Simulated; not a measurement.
# PrSn3: which magnetic order is lowest, part 2 of 2

Aim: find out whether PrSn3 carries moments, and which collinear order costs least.

Plane-wave spin-polarised DFT; first run at r²SCAN; each input names its own settings.

So far, largest site moment (μB): step 2 (order 1, typed as ferro +) 2.29; step 3 (start 2: antiferro q=(0,0,1/2) +−) 2.33.

In doubt: a part-filled 4f shell, where there is one, can sit in one of many states (steps 4, 5), so energies may not be the lowest and differences between runs may mislead.

## Step 4: Start 3: antiferro q=(0,1/2,1/2) +−

Level of this step: r²SCAN; plane-wave spin-polarised DFT, collinear, default PAW files, self-consistent single point.

The density is converged from the given moments; the state reached depends on that start.

The cell is doubled to 8 atoms to hold this order.

This run holds the same structure in another cell (b 4.716 → 9.432 Å, c 9.432 → 6.669 Å, α 90.0 → 45.0°).

File input.yaml:

```yaml
crystal:
  lattice:
    - [4.716, 0.0, 0.0]
    - [0.0, 9.432, 0.0]
    - [0.0, 4.716, 4.716]
  atoms:
    - { symbol: Pr, position: [0.0, 0.0, 0.0], spin: 2.0 }
    - { symbol: Pr, position: [0.0, 0.5, 0.0], spin: -2.0 }
    - { symbol: Sn, position: [0.0, 0.0, 0.5] }
    - { symbol: Sn, position: [0.0, 0.5, 0.5] }
    - { symbol: Sn, position: [0.5, 0.75, 0.5] }
    - { symbol: Sn, position: [0.5, 0.25, 0.5] }
    - { symbol: Sn, position: [0.5, 0.25, 0.0] }
    - { symbol: Sn, position: [0.5, 0.75, 0.0] }
magnetization:
  spin_polarized: true
kpoints:
  mp_grid: { grid: [8, 4, 8] }
hamiltonian:
  xc: r2scan
scf:
  occupations: { method: fermi_dirac, width: 0.15 }
  lower_state_search: "off"
checkpoint:
  write: ground.run
  compress: false
  write_wavefunctions: false
  write_every: 100000
```

Started as:

```console
$ dft run input.yaml --threads 2 --pin off --max-ram 5120MiB --backend cpu --events-out ev --progress --plain --runs-dir out
```

Numbers of over 12 decimals in the logs are rounded to 6 here.

Output:

```text
[...]
Crystal: 8 atoms, lattice volume = 209.774 Å³
Basis set: ecut = 500 eV, 5281 PW (Γ), exchange–correlation on 144×288×200 points (64 copies of the dense FFT grid, shifted against one another)
Bands: 69, of which v1, the nominal top of the filled ones, is band 55 counted from 1 (54 counted from 0)
Symmetry: 16 space group operations
[...]
k-points: 45 of 256
[...]
k-point 0 ↑: bands = [... 51 lower, 12.1312, 12.1312, 12.2129, 12.4543, 13.4823, 13.4823, 14.2753, 14.2984, ... 13 higher]
  k-point 1 ↑: bands = [... 51 lower, 12.0583, 12.1975, 12.2411, 12.9736, 13.0249, 13.5122, 13.6230, 13.7173, ... 13 higher]
  k-point 2 ↑: bands = [... 51 lower, 11.6939, 12.1748, 12.2318, 12.2597, 12.9265, 13.2067, 13.2192, 13.7300, ... 13 higher]
  k-point 44 ↓: bands = [... 51 lower, 11.4291, 12.2171, 12.3203, 12.4369, 13.4526, 13.9720, 14.0664, 14.0714, ... 13 higher]
[key lines of the parts left out:]
SCF converged after 27 iterations (24 of them on 69 bands)
Magnetization: 0.0000 μB (55.0000 up, 55.0000 down)
Free energy (F): -50134.011673 eV
Fermi energy:    12.714369 eV
```

It took 3.4 min on 2 threads of Arm Neoverse V2, shared host; peak memory 1.7 GiB.

Site moment by atom:

| atom | site moment (μB) |
| --- | --- |
| Pr1 | 2.33 |
| Pr2 | -2.33 |
| Sn3 | 0.00 |
| Sn4 | 0.00 |
| Sn5 | 0.00 |
| Sn6 | 0.00 |
| Sn7 | 0.00 |
| Sn8 | 0.00 |

The run ends antiferromagnetic, with moments up to 2.33 μB, 2.98 meV an atom below the first run in free energy.

## Step 5: Start 4: antiferro q=(1/2,1/2,1/2) +−

The cell is doubled to 8 atoms to hold this order.

This run holds the same structure in another cell (a 4.716 → 9.432 Å, b 9.432 → 6.669 Å, α 45.0 → 60.0°, β 90.0 → 45.0°, γ 90.0 → 45.0°).

input.yaml, the sections that differ from step 4:

```yaml
crystal:
  lattice:
    - [9.432, 0.0, 0.0]
    - [4.716, 4.716, 0.0]
    - [4.716, 0.0, 4.716]
  atoms:
    - { symbol: Pr, position: [0.0, 0.0, 0.0], spin: 2.0 }
    - { symbol: Pr, position: [0.5, 0.0, 0.0], spin: -2.0 }
    - { symbol: Sn, position: [0.5, 0.5, 0.5] }
    - { symbol: Sn, position: [0.0, 0.5, 0.5] }
    - { symbol: Sn, position: [0.0, 0.0, 0.5] }
    - { symbol: Sn, position: [0.5, 0.0, 0.5] }
    - { symbol: Sn, position: [0.0, 0.5, 0.0] }
    - { symbol: Sn, position: [0.5, 0.5, 0.0] }
kpoints:
  mp_grid: { grid: [4, 8, 8] }
# magnetization, hamiltonian, scf, checkpoint: as in step 4
```

Output:

```text
[...]
Crystal: 8 atoms, lattice volume = 209.774 Å³
Basis set: ecut = 500 eV, 5209 PW (Γ), exchange–correlation on 288×200×200 points (64 copies of the dense FFT grid, shifted against one another)
Bands: 69, of which v1, the nominal top of the filled ones, is band 55 counted from 1 (54 counted from 0)
Symmetry: 48 space group operations
[...]
k-points: 19 of 256
[...]
k-point 0 ↑: bands = [... 51 lower, 12.1894, 12.1894, 12.1894, 14.2382, 14.2382, 14.2382, 14.4133, 14.4133, ... 13 higher]
  k-point 1 ↑: bands = [... 51 lower, 12.1272, 12.1674, 12.1674, 13.5073, 13.6820, 13.6820, 14.2365, 14.2380, ... 13 higher]
  k-point 2 ↑: bands = [... 51 lower, 11.7238, 12.1124, 12.1124, 12.7154, 13.1548, 13.1548, 14.2183, 14.2183, ... 13 higher]
  k-point 18 ↓: bands = [... 51 lower, 12.2410, 12.2837, 12.3318, 12.3318, 13.0650, 13.0650, 13.2886, 13.2886, ... 13 higher]
[key lines of the parts left out:]
SCF converged after 28 iterations (25 of them on 69 bands)
Magnetization: 0.0000 μB (55.0000 up, 55.0000 down)
Free energy (F): -50133.978773 eV
Fermi energy:    12.723799 eV
```

Wall time 1.7 min (2 threads); peak memory 1.5 GiB.

The run ends antiferromagnetic, with moments up to 2.31 μB, 1.13 meV an atom above the first run in free energy.

## Step 6: The states side by side

Lowest of the starts tried; no proof of the ground state. Ranking, by row:

| typed order | final state | order kept | energy over the lowest (meV an atom) | energy (meV a magnetic atom) | largest moment (μB) | net moment (μB a cell) | atoms |
| --- | --- | --- | --- | --- | --- | --- | --- |
| antiferro q=(0,0,1/2) +- | antiferromagnetic | yes | 0 | 0 | 2.334 | 0 | 8 |
| antiferro q=(0,1/2,1/2) +- | antiferromagnetic | yes | 2.094 | 8.376 | 2.326 | 0 | 8 |
| ferro + | ferromagnetic | yes | 5.075 | 20.3 | 2.293 | 2.375 | 4 |
| antiferro q=(1/2,1/2,1/2) +- | antiferromagnetic | yes | 6.207 | 24.83 | 2.307 | 0 | 8 |

## Step 7: What came out

```
lowest state found                : antiferromagnetic (typed antiferro q=(0,0,1/2) +−)
largest site moment in that state : 2.33 μB
net moment a cell in that state   : 0 μB
next state                        : antiferromagnetic, 8.38 meV a magnetic atom higher
```

Of the runs that finished, the antiferromagnetic state from the start «antiferro q=(0,0,1/2) +−» lies lowest, with moments up to 2.33 μB, 8.4 meV a magnetic atom below the next, another antiferromagnetic state. The moments on Pr change by no more than 2 % between the orders, so they keep their size. These are free energies at a smearing of 0.15 eV.

To bear in mind: Only free energies at a smearing of 0.15 eV are compared; with states at the Fermi level the differences shift at zero width. Only the starts of this study were tried; further patterns, canted and longer-period orders are not in the ranking. The cell is a database entry; whether it is the phase that this substance takes at low temperature was not checked, so the results belong to this structure alone. The program's own search for lower states was off in the run that this rests on. Open f shells have many stationary orbital fillings and no spin–orbit coupling acts here, so the state need not be the lowest and spin-only moments miss the orbital part.

[Logs and program files are shortened in this print: banners, set-up blocks, solver, clock and traceback lines can be left out without a mark of their own.]

[Logs are printed without paths, hosts, clocks, repeated set-up lines and the standing remarks that a program may print on its own settings, such as how far it seeks lower states.]

[Hosts, paths, dates, database ids (printed as entryN), source tags and the programs' standing remarks are cut or masked in the printed files.]

[Where a cell is said to come from a database of computed structures, the database is the Materials Project.]
